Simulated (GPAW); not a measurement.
**CaS (Oldhamite): G0W0 with GPAW, start to end**

Aim: the G0W0 gap of CaS (Oldhamite) on LDA, step by step.

Main program and level: GPAW 26.7.0; LDA and many-body steps on it, plane waves.

The database entry behind the starting cell differs from later determinations by our own check (0.1 to 0.3 % short, probably kX units), so it need not match the best structure at ambient conditions.

## (1) The starting structure

Symmetry: Fm-3m, No. 225, cubic system. The conventional cell has a = 5.686 Å, b = 5.686 Å, c = 5.686 Å, α = 90.00°, β = 90.00°, γ = 90.00°. Ca has 6 S at 2.84 Å nearest. Nearest to S lie 6 Ca at 2.84 Å. Farther neighbours and most contacts between anions are not listed.

The cell and positions come from the Crystallography Open Database and are kept as given unless a step says otherwise.

## (2) Ground state

This step: GPAW 26.7.0; DFT, LDA, plane waves, PAW.

The ground-state density comes first.

run.py

```python
import json
import numpy as np
from gpaw.mpi import world
from ase import Atoms
from gpaw import GPAW, PW, FermiDirac

atoms = Atoms(['Ca', 'S'],
    cell=[[0.0000000000, 2.8430000000, 2.8430000000],
      [2.8430000000, 0.0000000000, 2.8430000000],
      [2.8430000000, 2.8430000000, 0.0000000000]],
    scaled_positions=[[0.0000000000, 0.0000000000, 0.0000000000],
      [0.5000000000, 0.5000000000, 0.5000000000]],
    pbc=(True, True, True))
calc = GPAW(mode=PW(450),
    xc='LDA',
    kpts={'size': (8, 8, 8), 'gamma': True},
    occupations=FermiDirac(0.001),
    nbands=-7,
    convergence={'density': 1e-6, 'bands': -3},
    maxiter=100,
    txt='gs.txt')
atoms.calc = calc
res = {'energy': atoms.get_potential_energy()}
kpts = calc.get_ibz_k_points()
res['kpts'] = kpts
res['eigenvalues'] = [calc.get_eigenvalues(kpt=k) for k in range(len(kpts))]
res['n_electrons'] = calc.get_number_of_electrons()
calc.write('gs.gpw')

if world.rank == 0:
    with open('result.json', 'w') as f:
        json.dump(res, f, default=lambda x: x.tolist())
```

Started as:

```sh
$ mpirun -n 8 gpaw python run.py
```

Numbers of over 12 decimals in the logs are rounded to 6 here.

What it wrote:

```text
__  _  _
 | _ |_)|_||  |
 |__||  | ||/\| - 26.7.0

Input parameters:
  mode=PW(ecut=450.000000),
  convergence={'density': 1e-06, 'bands': -3},
  kpts=MonkhorstPack(size=(8, 8, 8), gamma=True),
  maxiter=100,
  nbands=-7,
  occupations=Occupations(name='fermi-dirac', width=0.001, fixmagmom=False),
  xc=XC(name='LDA')
  [... matrices ...]
Diagonalizing LCAO Hamiltonian
Converting LCAO to pw mode

                S

       Ca

Atoms  # Å, Bohr magnetons
|   | symbol |        x |        y |        z |    initial magnetic moments |
| 0 |     Ca | 0.000000 | 0.000000 | 0.000000 | ( 0.0000,  0.0000,  0.0000) |
| 1 |      S | 2.843000 | 2.843000 | 2.843000 | ( 0.0000,  0.0000,  0.0000) |

Unit cell  # Å
| periodic |        x |        y |        z |  lengths |    angles |
|      yes | 0.000000 | 2.843000 | 2.843000 | 4.020609 | 60.000000 |
|      yes | 2.843000 | 0.000000 | 2.843000 | 4.020609 | 60.000000 |
|      yes | 2.843000 | 2.843000 | 0.000000 | 4.020609 | 60.000000 |

Number of symmetries: 48
Symmetry operations  # r_c * U_cc + t_c -> r_c
|    | kind |            matrix            |
|  0 |  σ   |  1, 0, 0,  1, 0,-1,  1,-1, 0 |
|  1 |  C2  |  1, 0, 0,  1,-1, 0,  1, 0,-1 |
|  2 |  E   |  1, 0, 0,  0, 1, 0,  0, 0, 1 |
|  3 |  σ   |  1, 0, 0,  0, 0, 1,  0, 1, 0 |
|  4 |  C4  |  1, 0,-1,  1, 0, 0,  1,-1, 0 |
|  5 |  S6  |  1, 0,-1,  1,-1, 0,  1, 0, 0 |
|  6 |  σ   |  1, 0,-1,  0, 1,-1,  0, 0,-1 |
|  7 |  C3  |  1, 0,-1,  0, 0,-1,  0, 1,-1 |
|  8 |  S6  |  1,-1, 0,  1, 0, 0,  1, 0,-1 |
|  9 |  C4  |  1,-1, 0,  1, 0,-1,  1, 0, 0 |
| 10 |  C3  |  1,-1, 0,  0,-1, 1,  0,-1, 0 |
| 11 |  σ   |  1,-1, 0,  0,-1, 0,  0,-1, 1 |
| 12 |  σ   |  0, 1, 0,  1, 0, 0,  0, 0, 1 |
| 13 |  C4  |  0, 1, 0,  0, 1,-1, -1, 1, 0 |
| 14 |  C3  |  0, 1, 0,  0, 0, 1,  1, 0, 0 |
| 15 |  S6  |  0, 1, 0, -1, 1, 0,  0, 1,-1 |
| 16 |  C2  |  0, 1,-1,  1, 0,-1,  0, 0,-1 |
| 17 |  σ   |  0, 1,-1,  0, 1, 0, -1, 1, 0 |
| 18 |  S4  |  0, 1,-1,  0, 0,-1,  1, 0,-1 |
| 19 |  C4  |  0, 1,-1, -1, 1, 0,  0, 1, 0 |
| 20 |  C3  |  0, 0, 1,  1, 0, 0,  0, 1, 0 |
| 21 |  σ   |  0, 0, 1,  0, 1, 0,  1, 0, 0 |
| 22 |  S6  |  0, 0, 1,  0,-1, 1, -1, 0, 1 |
| 23 |  C4  |  0, 0, 1, -1, 0, 1,  0,-1, 1 |
| 24 |  S4  |  0, 0,-1,  1, 0,-1,  0, 1,-1 |
| 25 |  C3  |  0, 0,-1,  0, 1,-1,  1, 0,-1 |
| 26 |  C2  |  0, 0,-1,  0,-1, 0, -1, 0, 0 |
| 27 |  S6  |  0, 0,-1, -1, 0, 0,  0,-1, 0 |
| 28 |  S4  |  0,-1, 1,  1,-1, 0,  0,-1, 0 |
| 29 |  C4  |  0,-1, 1,  0, 0, 1, -1, 0, 1 |
| 30 |  C2  |  0,-1, 1,  0,-1, 0,  1,-1, 0 |
| 31 |  σ   |  0,-1, 1, -1, 0, 1,  0, 0, 1 |
| 32 |  C3  |  0,-1, 0,  1,-1, 0,  0,-1, 1 |
| 33 |  S6  |  0,-1, 0,  0, 0,-1, -1, 0, 0 |
| 34 |  S4  |  0,-1, 0,  0,-1, 1,  1,-1, 0 |
| 35 |  C2  |  0,-1, 0, -1, 0, 0,  0, 0,-1 |
| 36 |  C2  | -1, 1, 0,  0, 1, 0,  0, 1,-1 |
| 37 |  S6  | -1, 1, 0,  0, 1,-1,  0, 1, 0 |
| 38 |  S4  | -1, 1, 0, -1, 0, 1, -1, 0, 0 |
| 39 |  C3  | -1, 1, 0, -1, 0, 0, -1, 0, 1 |
| 40 |  S6  | -1, 0, 1,  0, 0, 1,  0,-1, 1 |
| 41 |  C2  | -1, 0, 1,  0,-1, 1,  0, 0, 1 |
| 42 |  C3  | -1, 0, 1, -1, 1, 0, -1, 0, 0 |
| 43 |  S4  | -1, 0, 1, -1, 0, 0, -1, 1, 0 |
| 44 |  C2  | -1, 0, 0,  0, 0,-1,  0,-1, 0 |
| 45 |  i   | -1, 0, 0,  0,-1, 0,  0, 0,-1 |
| 46 |  σ   | -1, 0, 0, -1, 1, 0, -1, 0, 1 |
| 47 |  C2  | -1, 0, 0, -1, 0, 1, -1, 1, 0 |

BZ-sampling:
  Number of BZ points: 512
  Number of IBZ points: 29

  Monkhorst-Pack size: [8, 8, 8]
  Monkhorst-Pack shift: [0.0625, 0.0625, 0.0625]

K-points  # in reciprocal-cell coordinates
|     |                                coordinates |     weight |
|   0 | (  0.00000000,   0.00000000,   0.00000000) | 0.00195312 |
|   1 | (  0.12500000,   0.12500000,   0.00000000) | 0.01171875 |
|   2 | (  0.12500000,   0.12500000,   0.12500000) | 0.01562500 |
|   3 | (  0.25000000,   0.12500000,   0.12500000) | 0.02343750 |
|   4 | (  0.25000000,   0.25000000,   0.00000000) | 0.01171875 |
|   5 | (  0.25000000,   0.25000000,   0.12500000) | 0.04687500 |
|   6 | (  0.25000000,   0.25000000,   0.25000000) | 0.01562500 |
|   7 | (  0.37500000,   0.25000000,  -0.37500000) | 0.04687500 |
|   8 | (  0.37500000,   0.25000000,   0.12500000) | 0.04687500 |
|   9 | (  0.37500000,   0.25000000,   0.25000000) | 0.04687500 |
| ... |                                            |            |
|  28 | (  0.50000000,   0.50000000,   0.50000000) | 0.00781250 |

Plane wave coefficients: 1012
Cutoff: 450.000000 eV

Spin-components: 1 (collinear spins)
Bands:           15
Projectors:      10
Spin-degeneracy: 2
Datatype:        complex128

  Storage: CPU
  Wave functions: 6_716_400 bytes (839_550 per core)
  Projectors: 9_402_960 bytes (1_175_370 per core)
  [... matrices ...]
Parallelization:
  kpt:    8
  domain: 1
  band:   1

Density:
  Valence electrons: 16.0
  Components: 1
  Grid points: [20 20 20]
  Charge: 0.0  # |e|

Potential:
  Grid points: [20 20 20]

species:
  Ca:
    name:    Calcium
    Z:       20.0
    valence: 10
    core:    10
    charge:  0.0  # [|e|]
    compensation charges:
      type: gauss
      rc: 0.37  # [Å]
      lmax: 2
    cutoffs:
      filter: 2.10  # [Å]
      core: 1.17  # [Å]
    projectors
    | kind |    occ | energy [eV] | rcut [Å] |
    |   3s |  2.000 |     -46.826 |    1.175 |
    |   4s |  2.000 |      -3.864 |    1.175 |
    |   3p |  6.000 |     -27.986 |    1.154 |
    |    p |        |      -0.774 |    1.154 |
    |    d |        |       0.000 |    0.937 |

    Using partial waves for Ca as LCAO basis

  S:
    name:    Sulfur
    Z:       16.0
    valence: 6
    core:    10
    charge:  0.0  # [|e|]
    compensation charges:
      type: gauss
      rc: 0.24  # [Å]
      lmax: 2
    cutoffs:
      filter: 1.77  # [Å]
      core: 1.66  # [Å]
    projectors
    | kind |    occ | energy [eV] | rcut [Å] |
    |   3s |  2.000 |     -17.278 |    0.974 |
    |   3p |  4.000 |      -7.106 |    0.979 |
    |    s |        |       9.933 |    0.974 |
    |    p |        |      20.105 |    0.979 |
    |    d |        |       0.000 |    0.900 |

    Using partial waves for S as LCAO basis

Reference energy: -29290.996798  # eV

eigensolver:
  PPCG
  Converge bands: -3
  niter=2

density mixing:
  MSR1-Mixer
  Pratt-step length: 0.05
  Maximum mixing coefficient: 0.75
  Old densities: 10
  SVD Regularization: 0.005
  Good broyden scale: 1.0
  Trust region scale: 1.0
  Backstep threshold: 4.0
  History deletion threshold: 6.0
  Fourier metric: weight=20.0, sigma=0.015

occupation numbers:
  Fermi-Dirac:
    width: 0.0010  # eV

poisson solver:
  ecut: 3600.000000  # eV

xc functional:
  name: None

Initialization done in: 2.698 s

convergence criteria:
- Maximum integral of absolute [dens]ity change: 1e-06 electrons / valence electron
- Maximum [total energy] change in last 3 cyles: 0.0005 eV / valence electron
- Maximum integral of absolute [eigenst]ate change: 4e-08 eV^2 / valence electron
maximum number of iterations: 100

SCF iterations
|iter     |     time |      energy | eigst |  dens |
|iter:   1|  |  -11.621530 | +2.10 |       |
|iter:   2|  |  -11.628185 | +0.65 | -1.17 |
|iter:   3|  |  -11.506182 | +0.08 | -1.21 |
|iter:   4|  |  -11.496707 | -0.62 | -1.59 |
|iter:   5|  |  -11.494672 | -1.58 | -1.90 |
|iter:   6|  |  -11.494639c| -2.90 | -2.83 |
|iter:   7|  |  -11.494637c| -3.93 | -3.44 |
|iter:   8|  |  -11.494637c| -4.93 | -4.16 |
|iter:   9|  |  -11.494637c| -5.98 | -4.80 |
|iter:  10|  |  -11.494637c| -6.80 | -5.60 |
|iter:  11|  |  -11.494637c| -7.70c| -7.01c|

Converged in 11 steps
SCF loop duration: 1.465 s (0.133 s/step)
Energy contributions relative to reference atoms: (reference = -29290.996798)
  [... matrices ...]
Energy contributions:
  Kinetic:           8.326842
  Coulomb:          -6.588261
  Zero:             -0.588749
  External:          0.000000
  Xc:              -12.644470
  Entropy:          -0.000000
  Spinorbit:         0.000000
  ----------------------------
  Free energy:     -11.494637
  Extrapolated:    -11.494637

dipole moment: (-18.824189, -18.824189, -18.824189)  # |e|*Ang

Fermi level: 5.547
Eigenvalues  # (at kpt = [0.000, 0.000, 0.000])
| band index |      eig [eV] | occ [0-2] |
|          0 |       -34.793 |     2.000 |
|          1 |       -16.050 |     2.000 |
|          2 |       -16.050 |     2.000 |
|          3 |       -16.050 |     2.000 |
|          4 |        -7.311 |     2.000 |
|          5 |         4.006 |     2.000 |
|          6 |         4.006 |     2.000 |
|          7 |         4.006 |     2.000 |
|          8 |         7.909 |     0.000 |
|          9 |         7.982 |     0.000 |
|         10 |         7.982 |     0.000 |
|         11 |         7.982 |     0.000 |
|         12 |         8.612 |     0.000 |
|         13 |         8.612 |     0.000 |
|         14 |        14.638 |     0.000 |

Gap: 2.164 eV
Transition (v -> c):
  (s=0, k=0, n=7, [0.00, 0.00, 0.00]) -> (s=0, k=24, n=8, [0.50, 0.50, 0.00])
Direct/indirect transitions are different
Direct gap: 2.991 eV
Transition at: (s=0, k=24, n=7, [0.50, 0.50, 0.00])
# Writing to gs.gpw (mode='')
  [... matrices ...]
```

Wall time 7.8 s (8 MPI ranks of AMD EPYC 7R43, shared host); peak memory 1.2 GiB.

This step gave:

```
total energy               : -11.49 eV
gap                        : 2.164 eV
k of the valence top       : 0, 0, 0
k of the conduction bottom : 0.5, 0.5, 0
least direct gap           : 2.991 eV
```

The gap is indirect, with the least direct gap 0.83 eV higher.

## (3) Bands along the symmetry lines

The cheap functional maps the bands first; the places of the edges decide which points the dearer methods must see.

run.py

```python
import json
import numpy as np
from gpaw.mpi import world
from gpaw import GPAW

path = [[0.000000, 0.000000, 0.000000],
    [0.062500, 0.000000, 0.062500],
    [0.125000, 0.000000, 0.125000],
    [0.187500, 0.000000, 0.187500],
    [0.250000, 0.000000, 0.250000],
    [0.312500, 0.000000, 0.312500],
    [0.375000, 0.000000, 0.375000],
    [0.437500, 0.000000, 0.437500],
    [0.500000, 0.000000, 0.500000],
    [0.515625, 0.031250, 0.515625],
    [0.531250, 0.062500, 0.531250],
    [0.546875, 0.093750, 0.546875],
    [0.562500, 0.125000, 0.562500],
    [0.578125, 0.156250, 0.578125],
    [0.593750, 0.187500, 0.593750],
    [0.609375, 0.218750, 0.609375],
    [0.625000, 0.250000, 0.625000],
    [0.375000, 0.375000, 0.750000],
    [0.328125, 0.328125, 0.656250],
    [0.281250, 0.281250, 0.562500],
    [0.234375, 0.234375, 0.468750],
    [0.187500, 0.187500, 0.375000],
    [0.140625, 0.140625, 0.281250],
    [0.093750, 0.093750, 0.187500],
    [0.046875, 0.046875, 0.093750],
    [0.000000, 0.000000, 0.000000],
    [0.062500, 0.062500, 0.062500],
    [0.125000, 0.125000, 0.125000],
    [0.187500, 0.187500, 0.187500],
    [0.250000, 0.250000, 0.250000],
    [0.312500, 0.312500, 0.312500],
    [0.375000, 0.375000, 0.375000],
    [0.437500, 0.437500, 0.437500],
    [0.500000, 0.500000, 0.500000],
    [0.500000, 0.468750, 0.531250],
    [0.500000, 0.437500, 0.562500],
    [0.500000, 0.406250, 0.593750],
    [0.500000, 0.375000, 0.625000],
    [0.500000, 0.343750, 0.656250],
    [0.500000, 0.312500, 0.687500],
    [0.500000, 0.281250, 0.718750],
    [0.500000, 0.250000, 0.750000],
    [0.500000, 0.218750, 0.718750],
    [0.500000, 0.187500, 0.687500],
    [0.500000, 0.156250, 0.656250],
    [0.500000, 0.125000, 0.625000],
    [0.500000, 0.093750, 0.593750],
    [0.500000, 0.062500, 0.562500],
    [0.500000, 0.031250, 0.531250],
    [0.500000, 0.000000, 0.500000]]
calc = GPAW('gs.gpw').fixed_density(kpts=path,
    symmetry='off',
    nbands=18,
    convergence={'bands': 14},
    txt='bands.txt')
res = {}
kpts = calc.get_ibz_k_points()
res['kpts'] = kpts
res['eigenvalues'] = [calc.get_eigenvalues(kpt=k) for k in range(len(kpts))]
res['n_electrons'] = calc.get_number_of_electrons()

if world.rank == 0:
    with open('result.json', 'w') as f:
        json.dump(res, f, default=lambda x: x.tolist())
```

Started as:

```sh
$ mpirun -n 8 gpaw python run.py
```

What it wrote:

```text
Diagonalizing LCAO Hamiltonian
Converting LCAO to pw mode
convergence criteria:
- Maximum integral of absolute [eigenst]ate change: 4e-08 eV^2 / valence electron
maximum number of iterations: 100

SCF iterations
|iter     |     time |      energy | eigst |  dens |
|iter:   1|  |             | +2.43 |       |
|iter:   2|  |             | +1.25 |       |
|iter:   3|  |             | +0.04 |       |
[...]
|iter:   7|  |             | -6.06 |       |
|iter:   8|  |             | -7.38 |       |
|iter:   9|  |             | -8.07c|       |
SCF steps: 9
  __  _  _
 | _ |_)|_||  |
 |__||  | ||/\| - 26.7.0

Input parameters:
  mode=PW(ecut=450.000000),
  convergence={'bands': 14},
  gpts=array([20, 20, 20]),
  kpts=KPoints(kpts=array([[0.      , 0.      , 0.      ],
         [0.0625  , 0.      , 0.0625  ],
         [0.125   , 0.      , 0.125   ],
         [0.1875  , 0.      , 0.1875  ],
[...]
[0.515625, 0.03125 , 0.515625],
[...]
[0.546875, 0.09375 , 0.546875],
[...]
[0.578125, 0.15625 , 0.578125],
[...]
[0.609375, 0.21875 , 0.609375],
[...]
[0.328125, 0.328125, 0.65625 ],
[...]
[0.234375, 0.234375, 0.46875 ],
[...]
[0.140625, 0.140625, 0.28125 ],
[...]
[0.046875, 0.046875, 0.09375 ],
[...]
[0.5     , 0.0625  , 0.5625  ],
         [0.5     , 0.03125 , 0.53125 ],
         [0.5     , 0.      , 0.5     ]])),
  maxiter=100,
  nbands=18,
  occupations=Occupations(name='fermi-dirac', width=0.001, fixmagmom=False),
  parallel={},
  symmetry=Symmetry(point_group=False, time_reversal=False),
  xc=XC(name='LDA')
  [... matrices ...]
timing:  # [seconds]
  Total: 0.087  # ━━━━━━━━━━━━━━━━━━━━━━━━━━━━━━━━━━━━━━━━━━━━━━━━━━━━━━━━━━━
```

It took 7.5 s on 8 MPI ranks; peak memory 1.2 GiB.

Numbers from this step:

- gap: 2.164 eV
- k of the valence top: 0, 0, 0
- k of the conduction bottom: 0.5, 0, 0.5
- least direct gap: 2.991 eV

The gap is 2.164 eV, as in the run before at this level.

The electronic bands at the labelled points (eV, zero at the top of the highest filled band; v1 is the highest filled band, c1 the lowest empty one):

```
    point      v4     v3     v2     v1    c1    c2    c3    c4
        Γ  -11.32   0.00   0.00   0.00  3.90  3.98  3.98  3.98
  halfway  -10.89  -2.02  -0.55  -0.55  2.92  4.98  5.00  5.71
        X  -10.67  -2.33  -0.83  -0.83  2.16  5.45  5.78  6.60
  halfway  -10.63  -2.27  -1.22  -0.90  2.58  5.72  6.15  6.48
        U  -10.56  -2.09  -1.93  -1.04  3.50  6.12  6.24  6.24
jump to K  -10.56  -2.09  -1.93  -1.04  3.50  6.12  6.24  6.24
  halfway  -10.80  -2.17  -0.92  -0.91  4.46  4.76  5.06  5.64
        Γ  -11.32   0.00   0.00   0.00  3.90  3.98  3.98  3.98
  halfway  -10.92  -1.89  -0.69  -0.69  4.08  4.78  4.78  6.03
        L  -10.47  -3.19  -1.18  -1.18  5.01  5.88  6.00  6.00
  halfway  -10.51  -2.71  -1.54  -1.19  4.80  5.12  6.25  6.58
        W  -10.55  -1.83  -1.83  -1.59  4.65  4.65  5.81  6.27
  halfway  -10.61  -2.21  -1.24  -1.24  2.98  5.65  6.13  6.41
        X  -10.67  -2.33  -0.83  -0.83  2.16  5.45  5.78  6.60
```

The electronic bands as a text plot (rows in eV, shown from -8.0 to 4.6 only):

```
    4.3 |++++              +    ++++++++++++++++           +
    3.8 |++++                      +++++++++                +
    3.3 |    +           ++
    2.8 |     ++++     ++                                    ++
    2.2 |         +++++                                        ++
    1.7 |
    1.2 |
    0.7 |
    0.1 |**                          ****
   -0.4 | ******                 *****  ****
   -0.9 |  **   *********************    ** *****             ***
   -1.4 |    *         **   **** **        *     *************
   -2.0 |     **         ***    *           *           ******
   -2.5 |       *********  *****             **       ***     ***
   -3.0 |                                      *******
   -3.5 |
   -4.1 |
   -4.6 |
   -5.1 |
   -5.6 |
   -6.2 |
   -6.7 |
   -7.2 |
   -7.7 |
         Γ           X  U|K            Γ         L        W     X
```

## (4) Empty states on the mesh, 6×6×6 mesh, 251 bands

The sums over transitions need many empty states on a uniform mesh; this step solves for them.

run.py

```python
import json
import numpy as np
from gpaw.mpi import world
from gpaw import GPAW

calc = GPAW('gs.gpw').fixed_density(kpts={'size': (6, 6, 6), 'gamma': True},
    parallel={'domain': 1, 'band': 1},
    txt='nscf.txt')
calc.diagonalize_full_hamiltonian(nbands=251)
calc.write('full.gpw', mode='all')
res = {}
kpts = calc.get_ibz_k_points()
res['kpts'] = kpts
res['eigenvalues'] = [calc.get_eigenvalues(kpt=k) for k in range(len(kpts))]
res['n_electrons'] = calc.get_number_of_electrons()

if world.rank == 0:
    with open('result.json', 'w') as f:
        json.dump(res, f, default=lambda x: x.tolist())
```

Started as:

```sh
$ mpirun -n 8 gpaw python run.py
```

What it wrote:

```text
Diagonalizing LCAO Hamiltonian
Converting LCAO to pw mode
convergence criteria:
- Maximum integral of absolute [eigenst]ate change: 4e-08 eV^2 / valence electron
maximum number of iterations: 100

SCF iterations
|iter     |     time |      energy | eigst |  dens |
|iter:   1|  |             | +2.05 |       |
|iter:   2|  |             | +0.70 |       |
|iter:   3|  |             | +0.07 |       |
[...]
|iter:  10|  |             | -6.18 |       |
|iter:  11|  |             | -7.11 |       |
|iter:  12|  |             | -7.70c|       |
SCF steps: 12
  __  _  _
 | _ |_)|_||  |
 |__||  | ||/\| - 26.7.0

Input parameters:
  mode=PW(ecut=450.000000),
  convergence={'density': 1e-06, 'bands': -3},
  gpts=array([20, 20, 20]),
  kpts=MonkhorstPack(size=(6, 6, 6), gamma=True),
  maxiter=100,
  nbands=15,
  occupations=Occupations(name='fermi-dirac', width=0.001, fixmagmom=False),
  parallel={'domain': 1, 'band': 1},
  xc=XC(name='LDA')
Matrix size: 978x978
# Writing to full.gpw (mode='all')
  [... matrices ...]

timing:  # [seconds]
  Total: 2.576  # ━━━━━━━━━━━━━━━━━━━━━━━━━━━━━━━━━━━━━━━━━━━━━━━━━━━━━━━━━━━
```

It took 10 s on 8 MPI ranks; peak memory 1.7 GiB; 75 s of CPU time.

This step gave:

```
gap                                                           : 2.164 eV
k of the valence top                                          : 0, 0, 0
k of the conduction bottom                                    : 0.5, 0.5, 0
least direct gap                                              : 2.991 eV
k points computed                                             : 16
lowest point of the top converged band, above the valence top : 158.3370 eV
```

On this mesh the gap is 2.164 eV.

[end of part 1 of 2]

[Paths, hosts, dates, memory and timing lines, banners, echoed tables and standing remarks are left out of the program output.]

[Logs are printed without paths, hosts, clocks, repeated set-up lines and the standing remarks that a program may print on its own settings, such as how far it seeks lower states.]

[Runs of the session that timed out or met a known fault of the program may be left out.]

[Hosts, paths, dates, database ids (printed as entryN), source tags and the programs' standing remarks are cut or masked in the printed files.]
